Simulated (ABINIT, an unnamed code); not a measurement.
# Quasiparticle gap of GaP (P6_3mc) in ABINIT

Wanted: ground state, empty states, screening and self-energy for GaP (P6_3mc).

Main program and level: ABINIT 10.8.3; LDA and many-body steps on it, plane waves.

Most raw output is cut from this account.

## Step 1: The structure

It takes space group P6_3mc (No. 186, hexagonal). The conventional cell has a = 3.842 Å, b = 3.842 Å, c = 6.333 Å, α = 90.00°, β = 90.00°, γ = 120.00°. Nearest to Ga lie 4 P at 2.36 to 2.37 Å. P has 4 Ga at 2.36 to 2.37 Å nearest. Farther neighbours are not listed.

The cell and positions are those that the Materials Project relaxed with its own functionals (PBE, PBE+U or r2SCAN), kept fixed. This is not the form that GaP usually takes at ambient conditions.

## Step 2: Ground state

This step: ABINIT 10.8.3; DFT, LDA, plane waves, norm-conserving pseudopotentials.

The ground-state density comes first.

Contents of run.abi:

```
acell 3*1.0 Angstrom
rprim 
  3.841718884622 -0.000000000005 0.000000000000
  -1.920859442307 3.327026148284 0.000000000000
  0.000000000000 0.000000000000 6.332932730000
ntypat 2
znucl 31 15
natom 4
typat 1 1 2 2
xred 
  0.666666666667 0.333333333333 0.500054490000
  0.333333333333 0.666666666667 0.000054490000
  0.666666666667 0.333333333333 0.873945510000
  0.333333333333 0.666666666667 0.373945510000
pp_dirpath "pseudos"
pseudos "Ga.upf, P.upf"
ecut 45
ngkpt 6 6 4
nshiftk 1
shiftk 0 0 0
kptopt 1
chksymbreak 0
nband 32
occopt 1
tolvrs 1e-10
nstep 60
prtwf 0
optforces 0
optstress 0
indata_prefix "in"
outdata_prefix "out"
tmpdata_prefix "tmp"
```

Command:

```console
$ OMP_NUM_THREADS=1 mpirun -n 8 abinit run.abi > log
```

Wall time 88 s (8 MPI ranks of Arm Neoverse N1, shared host); peak memory 0.81 GiB; 12 min of CPU time.

This step gave:

```
total energy               : -13873.6603 eV
gap                        : 1.189 eV
k of the valence top       : 0, 0, 0
k of the conduction bottom : 0, 0, 0
least direct gap           : 1.189 eV
```

The gap is direct, at Γ.

## Step 3: Bands along the symmetry lines

The cheap functional maps the bands first; the places of the edges decide which points the dearer methods must see.

Contents of run.abi:

```
acell 3*1.0 Angstrom
rprim 
  3.841718884622 -0.000000000005 0.000000000000
  -1.920859442307 3.327026148284 0.000000000000
  0.000000000000 0.000000000000 6.332932730000
ntypat 2
znucl 31 15
natom 4
typat 1 1 2 2
xred 
  0.666666666667 0.333333333333 0.500054490000
  0.333333333333 0.666666666667 0.000054490000
  0.666666666667 0.333333333333 0.873945510000
  0.333333333333 0.666666666667 0.373945510000
pp_dirpath "pseudos"
pseudos "Ga.upf, P.upf"
ecut 45
iscf -2
irdden 1
kptopt 0
nkpt 75
kpt 
  0.00000000 0.00000000 0.00000000
  0.06250000 0.00000000 0.00000000
  0.12500000 0.00000000 0.00000000
  0.18750000 0.00000000 0.00000000
  0.25000000 0.00000000 0.00000000
  0.31250000 0.00000000 0.00000000
  0.37500000 0.00000000 0.00000000
  0.43750000 0.00000000 0.00000000
  0.50000000 0.00000000 0.00000000
  0.47916667 0.04166667 0.00000000
  0.45833333 0.08333333 0.00000000
  0.43750000 0.12500000 0.00000000
  0.41666666 0.16666666 0.00000000
  0.39583333 0.20833333 0.00000000
  0.37500000 0.25000000 0.00000000
  0.35416666 0.29166666 0.00000000
  0.33333333 0.33333333 0.00000000
  0.29166666 0.29166666 0.00000000
  0.25000000 0.25000000 0.00000000
  0.20833333 0.20833333 0.00000000
  0.16666666 0.16666666 0.00000000
  0.12500000 0.12500000 0.00000000
  0.08333333 0.08333333 0.00000000
  0.04166667 0.04166667 0.00000000
  0.00000000 0.00000000 0.00000000
  0.00000000 0.00000000 0.06250000
  0.00000000 0.00000000 0.12500000
  0.00000000 0.00000000 0.18750000
  0.00000000 0.00000000 0.25000000
  0.00000000 0.00000000 0.31250000
  0.00000000 0.00000000 0.37500000
  0.00000000 0.00000000 0.43750000
  0.00000000 0.00000000 0.50000000
  0.06250000 0.00000000 0.50000000
  0.12500000 0.00000000 0.50000000
  0.18750000 0.00000000 0.50000000
  0.25000000 0.00000000 0.50000000
  0.31250000 0.00000000 0.50000000
  0.37500000 0.00000000 0.50000000
  0.43750000 0.00000000 0.50000000
  0.50000000 0.00000000 0.50000000
  0.47916667 0.04166667 0.50000000
  0.45833333 0.08333333 0.50000000
  0.43750000 0.12500000 0.50000000
  0.41666666 0.16666666 0.50000000
  0.39583333 0.20833333 0.50000000
  0.37500000 0.25000000 0.50000000
  0.35416666 0.29166666 0.50000000
  0.33333333 0.33333333 0.50000000
  0.29166666 0.29166666 0.50000000
  0.25000000 0.25000000 0.50000000
  0.20833333 0.20833333 0.50000000
  0.16666666 0.16666666 0.50000000
  0.12500000 0.12500000 0.50000000
  0.08333333 0.08333333 0.50000000
  0.04166667 0.04166667 0.50000000
  0.00000000 0.00000000 0.50000000
  0.50000000 0.00000000 0.50000000
  0.50000000 0.00000000 0.43750000
  0.50000000 0.00000000 0.37500000
  0.50000000 0.00000000 0.31250000
  0.50000000 0.00000000 0.25000000
  0.50000000 0.00000000 0.18750000
  0.50000000 0.00000000 0.12500000
  0.50000000 0.00000000 0.06250000
  0.50000000 0.00000000 0.00000000
  0.33333333 0.33333333 0.50000000
  0.33333333 0.33333333 0.43750000
  0.33333333 0.33333333 0.37500000
  0.33333333 0.33333333 0.31250000
  0.33333333 0.33333333 0.25000000
  0.33333333 0.33333333 0.18750000
  0.33333333 0.33333333 0.12500000
  0.33333333 0.33333333 0.06250000
  0.33333333 0.33333333 0.00000000
istwfk *1
nband 33
nbdbuf 2
tolwfr 1e-08
nstep 40
prtwf 0
prtvol 0
indata_prefix "in"
outdata_prefix "out"
tmpdata_prefix "tmp"
```

The job ended after 2 min (8 MPI ranks; peak memory 0.86 GiB; 16 min of CPU time).

Numbers from this step:

| Property | Result |
| --- | --- |
| gap | 1.189 eV |
| k of the valence top | 0, 0, 0 |
| k of the conduction bottom | 0, 0, 0 |
| least direct gap | 1.189 eV |

The gap is 1.189 eV, as in the run before at this level.

Electronic bands along the path, in eV, zero at the top of the highest filled band:

```csv
point,band 23,band 24,band 25,band 26,band 27,band 28,band 29,band 30
Γ,-1.26,-0.19,0.00,0.00,1.19,1.61,3.55,3.55
halfway,-3.21,-2.16,-1.07,-0.68,1.87,2.90,4.19,4.50
M,-4.25,-2.78,-2.52,-1.22,1.37,2.72,3.68,4.55
halfway,-4.29,-3.50,-2.64,-2.21,2.67,3.05,4.01,5.33
K,-4.75,-3.16,-3.16,-2.91,2.07,4.87,4.87,6.67
halfway,-3.70,-2.88,-1.31,-1.22,3.14,3.17,3.89,4.10
Γ,-1.26,-0.19,0.00,0.00,1.19,1.61,3.55,3.55
halfway,-1.11,-1.11,-0.23,-0.23,1.39,2.51,3.76,3.76
A,-0.71,-0.71,-0.71,-0.71,1.96,1.96,4.33,4.33
halfway,-2.49,-2.49,-1.54,-1.54,2.30,2.30,4.29,4.29
L,-2.21,-2.21,-2.13,-2.13,1.52,1.52,2.92,2.92
halfway,-3.31,-3.31,-1.89,-1.89,2.16,2.16,3.98,3.98
H,-4.02,-4.02,-1.76,-1.76,2.34,2.34,4.67,4.67
halfway,-2.42,-2.42,-2.22,-2.22,3.05,3.05,4.26,4.26
A,-0.71,-0.71,-0.71,-0.71,1.96,1.96,4.33,4.33
jump to L,-2.21,-2.21,-2.13,-2.13,1.52,1.52,2.92,2.92
halfway,-3.54,-2.60,-2.01,-1.53,1.55,1.63,3.66,4.28
M,-4.25,-2.78,-2.52,-1.22,1.37,2.72,3.68,4.55
jump to H,-4.02,-4.02,-1.76,-1.76,2.34,2.34,4.67,4.67
halfway,-4.56,-3.31,-2.51,-2.51,2.85,3.51,3.51,6.23
K,-4.75,-3.16,-3.16,-2.91,2.07,4.87,4.87,6.67
```

## Step 4: Empty states on the mesh, 3×3×2 mesh, 599 bands

The sums over transitions need many empty states on a uniform mesh; this step solves for them.

Contents of run.abi:

```
acell 3*1.0 Angstrom
rprim 
  3.841718884622 -0.000000000005 0.000000000000
  -1.920859442307 3.327026148284 0.000000000000
  0.000000000000 0.000000000000 6.332932730000
ntypat 2
znucl 31 15
natom 4
typat 1 1 2 2
xred 
  0.666666666667 0.333333333333 0.500054490000
  0.333333333333 0.666666666667 0.000054490000
  0.666666666667 0.333333333333 0.873945510000
  0.333333333333 0.666666666667 0.373945510000
pp_dirpath "pseudos"
pseudos "Ga.upf, P.upf"
ecut 45
ngkpt 3 3 2
nshiftk 1
shiftk 0 0 0
kptopt 1
chksymbreak 0
iscf -2
irdden 1
istwfk *1
nband 599
nbdbuf 54
tolwfr 1e-09
nstep 60
prtvol 0
indata_prefix "in"
outdata_prefix "out"
tmpdata_prefix "tmp"
```

Command:

```console
$ OMP_NUM_THREADS=1 mpirun -n 6 abinit run.abi > log
```

It took 14 min on 6 MPI ranks; peak memory 1.1 GiB; 83 min of CPU time.

Numbers from this step:

- gap: 1.189 eV
- k of the valence top: 0, 0, 0
- k of the conduction bottom: 0, 0, 0
- least direct gap: 1.189 eV
- k points computed: 6
- lowest point of the top converged band, above the valence top: 182.9732 eV

On this mesh the gap is 1.189 eV.

## Step 5: Screening, 3×3×2 mesh, 545 bands, screening to 272.1 eV

The RPA dielectric matrix is built and inverted for each q.

This step: RPA screening on LDA, plane waves, norm-conserving pseudopotentials.

run.abi: that of step 4 with these lines changed.

```diff
@@ -22,10 +22,11 @@
 chksymbreak 0
-iscf -2
-irdden 1
 istwfk *1
-nband 599
-nbdbuf 54
-tolwfr 1e-09
-nstep 60
-prtvol 0
+occopt 1
+irdwfk 1
+optdriver 3
+nband 545
+ecuteps 10
+inclvkb 2
+awtr 1
+symchi 1
 indata_prefix "in"
```

Command:

```console
$ OMP_NUM_THREADS=1 mpirun -n 8 abinit run.abi > log
```

Wall time 9.2 min (8 MPI ranks); peak memory 4.2 GiB.

Numbers from this step:

```yaml
eps_infinity_with_local_fields_on_this_mesh_along_the_program_s_q_direction: 21.71
the_same_without_local_fields: 23.64
plasma_frequency: 29.76 eV
plane_waves_in_the_screening_matrix: 809
```

Local fields lower ε∞ by 8 %. On a Γ-centred mesh this coarse the value itself is usually too large, while a short band sum pulls it down.

## Step 6: Self-energy, 3×3×2 mesh, 545 bands, screening to 272.1 eV

The self-energy is evaluated for the states that the input lists, and the levels follow from it, in one-shot runs by the linearised quasiparticle equation.

This step: G0W0 on LDA, plane waves, norm-conserving pseudopotentials.

run.abi: that of step 5 with these lines changed.

```diff
@@ -25,8 +25,15 @@
 irdwfk 1
-optdriver 3
+optdriver 4
 nband 545
+gwcalctyp 0
+ecutsigx 45
+symsigma 1
+nkptgw 1
+kptgw 
+  0.0000000000 0.0000000000 0.0000000000
+bdgw 
+  25 28
 ecuteps 10
-inclvkb 2
-awtr 1
-symchi 1
+irdscr 1
+ppmodel 1
 indata_prefix "in"
```

Run time: 98 s. Hardware: 8 MPI ranks; peak memory 5 GiB; 13 min of CPU time.

This step gave:

```yaml
g0w0_gap_on_the_points_computed: 2.178 eV
starting_gap_on_the_mesh: 1.189 eV
k_of_the_valence_top: 0, 0, 0
k_of_the_conduction_bottom: 0, 0, 0
z_at_the_valence_top: 0.781
z_at_the_conduction_bottom: 0.798
least_direct_g0w0_gap_on_the_computed_points: 2.178 eV
```

The gap on the mesh goes from 1.19 eV to 2.18 eV, a correction of +0.99 eV.

Limits: finite bands, cutoff and mesh; no spin-orbit coupling; coarse k mesh. v1 is the top filled band, c1 the lowest empty one. The levels before and after the correction (eV, zero at the valence-band top of each column):

```csv
,conduction bottom,valence top
Kohn-Sham,1.19,0.00
G0W0,2.18,0.00
```

```csv
,level,energy (eV)
Kohn-Sham,Γ v2-v1,0.000
Kohn-Sham,Γ c1,1.189
Kohn-Sham,Γ c2,1.605
G0W0,Γ v2-v1,0.000
G0W0,Γ c1,2.178
G0W0,Γ c2,2.641
```

## Step 7: Where the time went

Times are wall times on the hardware named with each run, good to a factor of about two.

```csv
step,time,share,memory (GiB)
ground state,88 s,5 %,0.81
bands along the symmetry lines,2 min,7 %,0.86
empty states on the mesh,14 min,49 %,1.1
screening,9.2 min,33 %,4.2
self-energy,98 s,6 %,5.0
```

## Step 8: Outcome

* LDA gap: 1.19 eV, direct
* G0W0 gap on the mesh: 2.18 eV
* GW settings: 3×3×2 mesh, 545 bands, screening to 272.1 eV, Godby-Needs plasmon pole
* known limits: not at the basis limit; no spin-orbit coupling; coarse k mesh

In words: G0W0 moves the gap on the mesh from 1.19 eV to 2.18 eV (+0.99 eV), with Z of 0.78 and 0.80 at the edges. Local fields lower the RPA ε∞ on this mesh from 23.64 to 21.71; a Γ-centred mesh this coarse tends to raise both, most where the direct gap is narrow, while a short band sum lowers them. Only 1 of the mesh's irreducible points was corrected, so a valley elsewhere could overtake. The dearest step here is «empty states on the mesh». Bands and cutoff are finite, so the gap is not at the basis limit. The miss can reach some tenths of an eV and take either sign; the mesh is an error of its own. In the G0W0 run levels were corrected at 1 k point alone, so a gap called «on the mesh» is the least over those, and an edge elsewhere would be missed. The 3×3×2 mesh is coarse for this cell, which bears on the long-range parts of exchange and screening. The many-body steps are scalar-relativistic: spin-orbit coupling is not in them.

[Paths, hosts, dates, memory and timing lines, banners, echoed tables and standing remarks are left out of the program output.]

[Logs are printed without paths, hosts, clocks, repeated set-up lines and the standing remarks that a program may print on its own settings, such as how far it seeks lower states.]

[Runs of the session that timed out or met a known fault of the program may be left out.]

[Hosts, paths, dates, database ids (printed as entryN), source tags and the programs' standing remarks are cut or masked in the printed files.]

[G0W0 gaps are taken among the corrected bands and points alone; a level outside them can change the order at an edge.]

[Where the unnamed code stands beside ABINIT at settings called matched, ABINIT's density can come from a denser mesh and the files from another edition; pairs whose starting gaps differed by over 0.03 eV were left out, so agreement reads better than it is.]
